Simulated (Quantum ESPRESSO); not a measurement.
# Osmium (P6_3/mmc): phonons by level of theory, part 2 of 2

How much do the vibrations of Osmium (P6_3/mmc) move from one level of theory to another?

Quantum ESPRESSO 7.5; DFT LDA, scalar-relativistic, plane waves, JTH PAW pseudopotentials.

So far, frequency from linear response (cm⁻¹): step 11 (check by a frozen phonon, PBEsol, PseudoDojo NC) 226; step 12 (mode 4) 168; step 17 (PBE PseudoDojo norm-conserving, cell volume +2.7 %) 217; step 18 (PBE PseudoDojo norm-conserving, cell volume +2.7 %, mode 4) 163.

## (21) Hessian of the dispersion term, PBE+D3(BJ), GBRV ultrasoft

The dispersion term is no part of the electronic response, so its second derivatives are made apart and read by ph.x.

The input, d3hess.in:

```
&INPUT
  prefix = 'x'
  outdir = './tmp'
  step   = 0.001
/
```

Started as:

```sh
$ d3hess.x -in d3hess.in > d3hess.out
```

Elapsed: 2.2 s, on 1 thread of Intel Xeon 6975P-C (Granite Rapids), shared host.

## (22) Linear response at Γ, PBE+D3(BJ), GBRV ultrasoft

It starts from a fresh copy of the ground state of step 20.

The input, ph.in:

```
phonons
&INPUTPH
  prefix       = 'x'
  outdir       = './tmp'
  fildyn       = 'g.dyn'
  tr2_ph       = 1.0d-18
  alpha_mix(1) = 0.4
  nmix_ph      = 8
/
0.000000000000 0.000000000000 0.000000000000
```

Started as:

```sh
$ OMP_NUM_THREADS=1 mpirun -n 8 ph.x -nk 8 -in ph.in > ph.out
```

Elapsed: 69 s, on 8 MPI ranks; 9.2 min of CPU time.

Read from the output:

```yaml
largest_acoustic_frequency_at_the_zone_centre_before_the_sum_rule: 0.85 cm⁻¹
highest_optical_zone_centre_mode_no_lo_to_term: 228.2 cm⁻¹
lowest_optical_zone_centre_mode: 167.2 cm⁻¹
```

The acoustic modes at Γ come out as far as 0.8 cm⁻¹ from zero, where they should vanish, a small numerical error.

## (23) Zone-centre analysis, PBE+D3(BJ), GBRV ultrasoft

The input, dynmat.in:

```
&INPUT
  fildyn = 'g.dyn'
  asr    = 'crystal'
  fileig = 'dynmat.eig'
/
```

Started as:

```sh
$ dynmat.x -in dynmat.in > dynmat.out
```

The job ended after 0.64 s (1 thread).

Unit eigenvectors of the mass-weighted matrix after the sum rule; no LO-TO term. Modes at Γ:

| mode | frequency (cm⁻¹) | symmetry |
| --- | --- | --- |
| 1 | 0.0 | acoustic |
| 2 | 0.0 | acoustic |
| 3 | 0.0 | acoustic |
| 4 | 167.2 | E2g |
| 5 | 167.2 | E2g |
| 6 | 228.2 | B1g |

With PBE+D3(BJ) and GBRV ultrasoft the highest optical mode lies at 228 cm⁻¹, -0.9 % from the first level, in a cell 2.1 % larger.

## (24) Check by a frozen phonon, PBE+D3(BJ), GBRV ultrasoft

The input, frozen.in:

```
&CONTROL
  calculation = 'scf'
  prefix      = 'x'
  outdir      = './tmp'
  pseudo_dir  = './pseudo'
  tprnfor     = .true.
/
&SYSTEM
  ibrav           = 4
  celldm(1)       = 5.16701989
  celldm(3)       = 1.58083587
  nat             = 2
  ntyp            = 1
  ecutwfc         = 40.0
  ecutrho         = 240.0
  occupations     = 'smearing'
  smearing        = 'mv'
  degauss         = 0.02
  vdw_corr        = 'grimme-d3'
  dftd3_version   = 4
  dftd3_threebody = .false.
/
&ELECTRONS
  conv_thr         = 1.0d-11
  mixing_beta      = 0.7
  electron_maxstep = 100
/
ATOMIC_SPECIES
 Os    190.2300  Os.upf
ATOMIC_POSITIONS crystal
 Os     0.333333333   0.666666667   0.253470270
 Os     0.666666667   0.333333333   0.746529730
K_POINTS automatic
 15 15 8 0 0 0
```

Started as:

```sh
$ OMP_NUM_THREADS=1 mpirun -n 8 pw.x -nk 8 -in frozen.in > frozen.out
```

Elapsed: 5.8 s, on 8 MPI ranks.

This step gave:

```
frequency from the forces      : 228.4 cm⁻¹
frequency from linear response : 228.2 cm⁻¹
```

The forces give 228.4 cm⁻¹ against 228.2 cm⁻¹ from linear response after the sum rule.

## (25) Check by a frozen phonon, PBE+D3(BJ), GBRV ultrasoft

frozen.in, as its differences from that of step 24:

```diff
@@ -30,4 +30,4 @@
 ATOMIC_POSITIONS crystal
- Os     0.333333333   0.666666667   0.253470270
- Os     0.666666667   0.333333333   0.746529730
+ Os     0.338819260   0.666666667   0.250000000
+ Os     0.661180740   0.333333333   0.750000000
 K_POINTS automatic
```

It took 13 s on 8 MPI ranks.

This step gave:

```
frequency from the forces      : 167.2 cm⁻¹
frequency from linear response : 167.2 cm⁻¹
```

The forces give 167.2 cm⁻¹ against 167.2 cm⁻¹ from linear response after the sum rule.

## (26) Relaxing the cell and atoms, Wu-Cohen GGA, GBRV ultrasoft

The potential files stay those of the level before; they were made for another functional, which input_dft overrides.

This step: DFT Wu-Cohen GGA, scalar-relativistic, plane waves, GBRV ultrasoft pseudopotentials (Quantum ESPRESSO 7.5).

The input, relax.in:

```
&CONTROL
  calculation   = 'vc-relax'
  prefix        = 'x'
  outdir        = './tmp'
  pseudo_dir    = './pseudo'
  tprnfor       = .true.
  tstress       = .true.
  forc_conv_thr = 2.0d-05
  etot_conv_thr = 1.0d-07
  nstep         = 40
/
&SYSTEM
  ibrav       = 4
  celldm(1)   = 5.13206164
  celldm(3)   = 1.58020856
  nat         = 2
  ntyp        = 1
  ecutwfc     = 48
  ecutrho     = 288.0
  input_dft   = 'wc'
  occupations = 'smearing'
  smearing    = 'mv'
  degauss     = 0.02
/
&ELECTRONS
  conv_thr         = 1.0d-11
  mixing_beta      = 0.7
  electron_maxstep = 100
/
&IONS
/
&CELL
  press_conv_thr = 0.2
/
ATOMIC_SPECIES
 Os    190.2300  Os.upf
ATOMIC_POSITIONS crystal
 Os     0.333333333   0.666666667   0.250000000
 Os     0.666666667   0.333333333   0.750000000
K_POINTS automatic
 15 15 8 0 0 0
```

Started as:

```sh
$ OMP_NUM_THREADS=1 mpirun -n 8 pw.x -nk 8 -in relax.in > relax.out
```

It took 20 s on 8 MPI ranks; 2.7 min of CPU time.

Relaxation path:

| step | energy less that of the first step (eV) | largest force (eV/Å) | pressure (GPa) | volume (Å³) |
| --- | --- | --- | --- | --- |
| 1 | 0.0000 | 0.0000 | 9.29 | 27.41 |
| 2 | 0.0090 | 0.0000 | -10.56 | 28.73 |
| 3 | -0.0163 | 0.0000 | -0.17 | 27.99 |
| 4 | -0.0163 | 0.0000 | -0.01 | 27.98 |
| 5 | -0.0163 | 0.0000 | 0.01 | 27.98 |
| 6 | -0.0173 | 0.0000 | 0.01 | 27.98 |

| conventional cell, symmetrised | before | after | change |
| --- | --- | --- | --- |
| a (Å) | 2.716 | 2.735 | +0.7 % |
| b (Å) | 2.716 | 2.735 | +0.7 % |
| c (Å) | 4.291 | 4.321 | +0.7 % |
| volume (Å³/atom) | 13.71 | 13.99 | +2.1 % |

The relaxed structure:

```xyz
2
Lattice="2.7346 0.0000 0.0000 -1.3673 2.3683 0.0000 0.0000 0.0000 4.3209" Properties=species:S:1:pos:R:3 pbc="T T T"
Os    0.0000    1.5788    1.0802
Os    1.3673    0.7894    3.2406
```

Read from the output:

| Property | Result |
| --- | --- |
| pressure | 0.007667 GPa |

The volume changes by +2.1 % from the cell with which this run began.

## (27) Self-consistent run for the response, Wu-Cohen GGA, GBRV ultrasoft

The input, scf.in:

```
&CONTROL
  calculation = 'scf'
  prefix      = 'x'
  outdir      = './tmp'
  pseudo_dir  = './pseudo'
  tprnfor     = .true.
  tstress     = .true.
/
&SYSTEM
  ibrav       = 4
  celldm(1)   = 5.16771898
  celldm(3)   = 1.5800447
  nat         = 2
  ntyp        = 1
  ecutwfc     = 40.0
  ecutrho     = 240.0
  input_dft   = 'wc'
  occupations = 'smearing'
  smearing    = 'mv'
  degauss     = 0.02
/
&ELECTRONS
  conv_thr         = 1.0d-12
  mixing_beta      = 0.7
  electron_maxstep = 100
/
ATOMIC_SPECIES
 Os    190.2300  Os.upf
ATOMIC_POSITIONS crystal
 Os     0.333333333   0.666666667   0.250000000
 Os     0.666666667   0.333333333   0.750000000
K_POINTS automatic
 15 15 8 0 0 0
```

Started as:

```sh
$ OMP_NUM_THREADS=1 mpirun -n 8 pw.x -nk 8 -in scf.in > scf.out
```

The job ended after 4.8 s (8 MPI ranks).

This step gave:

- pressure: 0.264 GPa

## (28) Zone-centre response, Wu-Cohen GGA, GBRV ultrasoft

It starts from a fresh copy of the ground state of step 27.

ph.in is that of step 22.

Started as:

```sh
$ OMP_NUM_THREADS=1 mpirun -n 8 ph.x -nk 8 -in ph.in > ph.out
```

Run time: 67 s. Hardware: 8 MPI ranks.

Read from the output:

```yaml
largest_acoustic_frequency_at_the_zone_centre_before_the_sum_rule: 0.69 cm⁻¹
highest_optical_zone_centre_mode_no_lo_to_term: 224.8 cm⁻¹
lowest_optical_zone_centre_mode: 166.5 cm⁻¹
```

The acoustic modes at Γ come out as far as 0.7 cm⁻¹ from zero, where they should vanish, a small numerical error.

## (29) Zone-centre analysis, Wu-Cohen GGA, GBRV ultrasoft

dynmat.in is that of step 23.

Started as:

```sh
$ dynmat.x -in dynmat.in > dynmat.out
```

Run time: 0.62 s. Hardware: 1 thread.

Unit eigenvectors of the mass-weighted matrix after the sum rule; no LO-TO term. Modes at Γ:

| mode | frequency (cm⁻¹) | symmetry |
| --- | --- | --- |
| 1 | 0.0 | acoustic |
| 2 | 0.0 | acoustic |
| 3 | 0.0 | acoustic |
| 4 | 166.5 | E2g |
| 5 | 166.5 | E2g |
| 6 | 224.8 | B1g |

With Wu-Cohen GGA and GBRV ultrasoft the highest optical mode lies at 225 cm⁻¹, -2.3 % from the first level, in a cell 2.1 % larger.

## (30) Check by a frozen phonon, Wu-Cohen GGA, GBRV ultrasoft

The input, frozen.in:

```
&CONTROL
  calculation = 'scf'
  prefix      = 'x'
  outdir      = './tmp'
  pseudo_dir  = './pseudo'
  tprnfor     = .true.
/
&SYSTEM
  ibrav       = 4
  celldm(1)   = 5.16771898
  celldm(3)   = 1.5800447
  nat         = 2
  ntyp        = 1
  ecutwfc     = 40.0
  ecutrho     = 240.0
  input_dft   = 'wc'
  occupations = 'smearing'
  smearing    = 'mv'
  degauss     = 0.02
/
&ELECTRONS
  conv_thr         = 1.0d-11
  mixing_beta      = 0.7
  electron_maxstep = 100
/
ATOMIC_SPECIES
 Os    190.2300  Os.upf
ATOMIC_POSITIONS crystal
 Os     0.333333333   0.666666667   0.253471538
 Os     0.666666667   0.333333333   0.746528462
K_POINTS automatic
 15 15 8 0 0 0
```

Started as:

```sh
$ OMP_NUM_THREADS=1 mpirun -n 8 pw.x -nk 8 -in frozen.in > frozen.out
```

Elapsed: 5.5 s, on 8 MPI ranks.

This step gave:

```
frequency from the forces      : 225 cm⁻¹
frequency from linear response : 224.8 cm⁻¹
```

The forces give 225.0 cm⁻¹ against 224.8 cm⁻¹ from linear response after the sum rule.

## (31) A frozen mode, Wu-Cohen GGA, GBRV ultrasoft

frozen.in, as its differences from that of step 30:

```diff
@@ -28,4 +28,4 @@
 ATOMIC_POSITIONS crystal
- Os     0.333333333   0.666666667   0.253471538
- Os     0.666666667   0.333333333   0.746528462
+ Os     0.336500206   0.673000412   0.250000000
+ Os     0.663499794   0.326999588   0.750000000
 K_POINTS automatic
```

Elapsed: 7.9 s, on 8 MPI ranks; 61 s of CPU time.

This step gave:

| Item | Value |
| --- | --- |
| frequency from the forces | 165.4 cm⁻¹ |
| frequency from linear response | 166.5 cm⁻¹ |

The forces give 165.4 cm⁻¹ against 166.5 cm⁻¹ from linear response after the sum rule.

## (32) Relaxation, vdW-DF-cx, GBRV ultrasoft

The potential files stay those of the level before; they were made for another functional, which input_dft overrides.

This step: DFT vdW-DF-cx, scalar-relativistic, plane waves, GBRV ultrasoft pseudopotentials (Quantum ESPRESSO 7.5).

relax.in, as its differences from that of step 26:

```diff
@@ -19,3 +19,3 @@
   ecutrho     = 288.0
-  input_dft   = 'wc'
+  input_dft   = 'vdw-df-cx'
   occupations = 'smearing'
```

Started as:

```sh
$ OMP_NUM_THREADS=1 mpirun -n 8 pw.x -nk 8 -in relax.in > relax.out
```

Elapsed: 32 s, on 8 MPI ranks.

Step by step:

| step | energy less that of the first step (eV) | largest force (eV/Å) | pressure (GPa) | volume (Å³) |
| --- | --- | --- | --- | --- |
| 1 | 0.0000 | 0.0000 | 7.90 | 27.41 |
| 2 | 0.0065 | 0.0000 | -9.08 | 28.53 |
| 3 | -0.0118 | 0.0000 | -0.13 | 27.91 |
| 4 | -0.0118 | 0.0000 | 0.00 | 27.90 |
| 5 | -0.0118 | 0.0000 | 0.00 | 27.90 |
| 6 | -0.0126 | 0.0000 | 0.00 | 27.90 |

| conventional cell, symmetrised | before | after | change |
| --- | --- | --- | --- |
| a (Å) | 2.716 | 2.732 | +0.6 % |
| b (Å) | 2.716 | 2.732 | +0.6 % |
| c (Å) | 4.291 | 4.317 | +0.6 % |
| volume (Å³/atom) | 13.71 | 13.95 | +1.8 % |

Final coordinates:

```xyz
2
Lattice="2.7316 0.0000 0.0000 -1.3658 2.3657 0.0000 0.0000 0.0000 4.3173" Properties=species:S:1:pos:R:3 pbc="T T T"
Os    0.0000    1.5771    1.0793
Os    1.3658    0.7886    3.2380
```

Read from the output:

- volume per atom: 13.95 Å³
- pressure: 0.003333 GPa

The volume changes by +1.8 % from the cell with which this run began.

## (33) Ground state, vdW-DF-cx, GBRV ultrasoft

scf.in, as its differences from that of step 27:

```diff
@@ -10,4 +10,4 @@
   ibrav       = 4
-  celldm(1)   = 5.16771898
-  celldm(3)   = 1.5800447
+  celldm(1)   = 5.16206362
+  celldm(3)   = 1.58048159
   nat         = 2
@@ -16,3 +16,3 @@
   ecutrho     = 240.0
-  input_dft   = 'wc'
+  input_dft   = 'vdw-df-cx'
   occupations = 'smearing'
```

Started as:

```sh
$ OMP_NUM_THREADS=1 mpirun -n 8 pw.x -nk 8 -in scf.in > scf.out
```

It took 13 s on 8 MPI ranks.

Read from the output:

```
pressure : 0.2537 GPa
```

## (34) Zone-centre response, vdW-DF-cx, GBRV ultrasoft

It starts from a fresh copy of the ground state of step 33.

ph.in is that of step 28.

Started as:

```sh
$ OMP_NUM_THREADS=1 mpirun -n 8 ph.x -nk 8 -in ph.in > ph.out
```

It took 85 s on 8 MPI ranks.

This step gave:

```
largest acoustic frequency at the zone centre before the sum rule : 4.99 cm⁻¹
highest optical zone-centre mode (no LO-TO term)                  : 226.7 cm⁻¹
lowest optical zone-centre mode                                   : 166.7 cm⁻¹
```

The acoustic modes at Γ come out as far as 5.0 cm⁻¹ from zero, where they should vanish, a small numerical error.

## (35) Zone-centre analysis, vdW-DF-cx, GBRV ultrasoft

dynmat.in is that of step 29.

Started as:

```sh
$ dynmat.x -in dynmat.in > dynmat.out
```

Elapsed: 0.62 s, on 1 thread.

Unit eigenvectors of the mass-weighted matrix after the sum rule; no LO-TO term. Modes at Γ:

| mode | frequency (cm⁻¹) | symmetry |
| --- | --- | --- |
| 1 | 0.0 | acoustic |
| 2 | 0.0 | acoustic |
| 3 | 0.0 | acoustic |
| 4 | 166.7 | E2g |
| 5 | 166.7 | E2g |
| 6 | 226.7 | B1g |

With vdW-DF-cx and GBRV ultrasoft the highest optical mode lies at 227 cm⁻¹, -1.5 % from the first level, in a cell 1.8 % larger.

## (36) A frozen mode, vdW-DF-cx, GBRV ultrasoft

The input, frozen.in:

```
&CONTROL
  calculation = 'scf'
  prefix      = 'x'
  outdir      = './tmp'
  pseudo_dir  = './pseudo'
  tprnfor     = .true.
/
&SYSTEM
  ibrav       = 4
  celldm(1)   = 5.16206362
  celldm(3)   = 1.58048159
  nat         = 2
  ntyp        = 1
  ecutwfc     = 40.0
  ecutrho     = 240.0
  input_dft   = 'vdw-df-cx'
  occupations = 'smearing'
  smearing    = 'mv'
  degauss     = 0.02
/
&ELECTRONS
  conv_thr         = 1.0d-11
  mixing_beta      = 0.7
  electron_maxstep = 100
/
ATOMIC_SPECIES
 Os    190.2300  Os.upf
ATOMIC_POSITIONS crystal
 Os     0.333333333   0.666666667   0.253474380
 Os     0.666666667   0.333333333   0.746525620
K_POINTS automatic
 15 15 8 0 0 0
```

Started as:

```sh
$ OMP_NUM_THREADS=1 mpirun -n 8 pw.x -nk 8 -in frozen.in > frozen.out
```

The job ended after 13 s (8 MPI ranks).

Numbers from this step:

- frequency from the forces: 226.9 cm⁻¹
- frequency from linear response: 226.7 cm⁻¹

The forces give 226.9 cm⁻¹ against 226.7 cm⁻¹ from linear response after the sum rule.

## (37) A frozen mode, vdW-DF-cx, GBRV ultrasoft

frozen.in, as its differences from that of step 36:

```diff
@@ -28,4 +28,4 @@
 ATOMIC_POSITIONS crystal
- Os     0.333333333   0.666666667   0.253474380
- Os     0.666666667   0.333333333   0.746525620
+ Os     0.336503676   0.673007351   0.250000000
+ Os     0.663496324   0.326992649   0.750000000
 K_POINTS automatic
```

Elapsed: 16 s, on 8 MPI ranks; 2.1 min of CPU time.

Read from the output:

```yaml
frequency_from_the_forces: 165.5 cm⁻¹
frequency_from_linear_response: 166.7 cm⁻¹
```

The forces give 165.5 cm⁻¹ against 166.7 cm⁻¹ from linear response after the sum rule.

## (38) Relaxing the cell and atoms

This step: DFT LDA, scalar-relativistic, plane waves, JTH PAW pseudopotentials (Quantum ESPRESSO 7.5).

relax.in, as its differences from that of step 32:

```diff
@@ -18,4 +18,3 @@
   ecutwfc     = 48
-  ecutrho     = 288.0
-  input_dft   = 'vdw-df-cx'
+  ecutrho     = 240.0
   occupations = 'smearing'
```

Started as:

```sh
$ OMP_NUM_THREADS=1 mpirun -n 8 pw.x -nk 8 -in relax.in > relax.out
```

Elapsed: 6.2 s, on 8 MPI ranks; 48 s of CPU time.

Little changed from the start: no atom moved by 0.005 Å and no cell edge by 0.1 %.

Numbers from this step:

| Item | Value |
| --- | --- |
| volume per atom | 13.71 Å³ |
| pressure | -0.01 GPa |

## (39) Ground state

The response is built on this ground state, so it is converged far tighter than an energy would need. Smearing stays on, as the first look found no gap above 0.3 eV.

scf.in, as its differences from that of step 33:

```diff
@@ -10,4 +10,4 @@
   ibrav       = 4
-  celldm(1)   = 5.16206362
-  celldm(3)   = 1.58048159
+  celldm(1)   = 5.13206164
+  celldm(3)   = 1.58020856
   nat         = 2
@@ -15,4 +15,3 @@
   ecutwfc     = 40.0
-  ecutrho     = 240.0
-  input_dft   = 'vdw-df-cx'
+  ecutrho     = 200.0
   occupations = 'smearing'
```

Started as:

```sh
$ OMP_NUM_THREADS=1 mpirun -n 8 pw.x -nk 8 -in scf.in > scf.out
```

It took 3.2 s on 8 MPI ranks; 24 s of CPU time.

This step gave:

```
pressure : -0.09833 GPa
```

## (40) Linear response at Γ

It starts from a fresh copy of the ground state of step 39.

ph.in is that of step 34.

Started as:

```sh
$ OMP_NUM_THREADS=1 mpirun -n 8 ph.x -nk 8 -in ph.in > ph.out
```

The job ended after 23 s (8 MPI ranks; 3 min of CPU time).

Numbers from this step:

| Property | Result |
| --- | --- |
| largest acoustic frequency at the zone centre before the sum rule | -0.61 cm⁻¹ |
| highest optical zone-centre mode (no LO-TO term) | 230.2 cm⁻¹ |
| lowest optical zone-centre mode | 168.9 cm⁻¹ |

The acoustic modes at Γ come out as far as 0.6 cm⁻¹ from zero, where they should vanish, a small numerical error.

## (41) Zone-centre analysis

dynmat.in is that of step 35.

Started as:

```sh
$ dynmat.x -in dynmat.in > dynmat.out
```

Wall time 0.66 s (1 thread).

Unit eigenvectors of the mass-weighted matrix after the sum rule; no LO-TO term. Modes at Γ:

| mode | frequency (cm⁻¹) | symmetry |
| --- | --- | --- |
| 1 | 0.0 | acoustic |
| 2 | 0.0 | acoustic |
| 3 | 0.0 | acoustic |
| 4 | 168.9 | E2g |
| 5 | 168.9 | E2g |
| 6 | 230.2 | B1g |

The rule moves no optical mode by more than 0.1 cm⁻¹.

## (42) The ladder

Crystal sum rule. Levels:

| functional | potentials | ecutwfc (Ry) | k mesh | volume (Å³/atom) | pressure (GPa) | gap (eV) | optical mode 1 (cm⁻¹) | optical mode 2 (cm⁻¹) | optical mode 3 (cm⁻¹) | mean ε∞ | CPU time (s) |
| --- | --- | --- | --- | --- | --- | --- | --- | --- | --- | --- | --- |
| LDA | JTH PAW | 40 | 15x15x8 | 13.71 | -0.1 | 0 | 168.9 | 168.9 | 230.2 | – | 203.4 |
| PBEsol | PseudoDojo norm-conserving | 74 | 15x15x8 | 13.87 | 0.01 | 0 | 168.4 | 168.4 | 226.2 | – | 805.4 |
| PBE | PseudoDojo norm-conserving | 74 | 15x15x8 | 14.25 | 0.01 | 0 | 162.6 | 162.6 | 217 | – | 833.9 |
| PBE+D3(BJ) | GBRV ultrasoft | 40 | 15x15x8 | 13.99 | 0.28 | 0 | 167.2 | 167.2 | 228.2 | – | 591.9 |
| Wu-Cohen GGA | GBRV ultrasoft | 40 | 15x15x8 | 13.99 | 0.26 | 0 | 166.5 | 166.5 | 224.8 | – | 567.6 |
| vdW-DF-cx | GBRV ultrasoft | 40 | 15x15x8 | 13.95 | 0.25 | 0 | 166.7 | 166.7 | 226.7 | – | 783.6 |
| LDA | JTH PAW | 40 | 15x15x8 | 13.71 | -0.1 | 0 | 168.9 | 168.9 | 230.2 | – | 204.2 |

## (43) What came out

```yaml
space_group_after_relaxation: P6_3/mmc
volume_per_atom: 13.7 Å³
highest_optical_zone_centre_mode_no_lo_to_term: 230.2 cm⁻¹
lowest_optical_zone_centre_mode: 168.9 cm⁻¹
imaginary_optical_modes_at_the_zone_centre_first_level_no_q_mesh_in_this_session: none
highest_listed_optical_mode_lda_with_jth_paw: 230.2 cm⁻¹
highest_listed_optical_mode_pbesol_with_pseudodojo_nc: 226.2 cm⁻¹
highest_listed_optical_mode_pbe_with_pseudodojo_nc: 217.0 cm⁻¹
highest_listed_optical_mode_pbe_d3_bj_with_gbrv_ultrasoft: 228.2 cm⁻¹
highest_listed_optical_mode_wu_cohen_gga_with_gbrv_ultrasoft: 224.8 cm⁻¹
highest_listed_optical_mode_vdw_df_cx_with_gbrv_ultrasoft: 226.7 cm⁻¹
highest_listed_optical_mode_lda_with_jth_paw: 230.2 cm⁻¹
```

**Reading.** Counted from their means, the levels span 3.9 % in volume and 5.8 % in the highest listed mode. At the LDA level the optical modes of Osmium (P6_3/mmc) at the zone centre run from 169 to 230 cm⁻¹. These are harmonic frequencies at zero temperature: anharmonic shifts and linewidths and thermal expansion are left out. Spin-orbit coupling is left out, which can matter for the heavy elements here. In a metal the frequencies hang on the k mesh and the smearing, most of all near Kohn anomalies.

[Host names and launcher messages were left out of these logs when they were recorded.]

[Logs are printed without paths, hosts, clocks, repeated set-up lines and the standing remarks that a program may print on its own settings, such as how far it seeks lower states.]

[Hosts, paths, dates, database ids (printed as entryN), source tags and the programs' standing remarks are cut or masked in the printed files.]
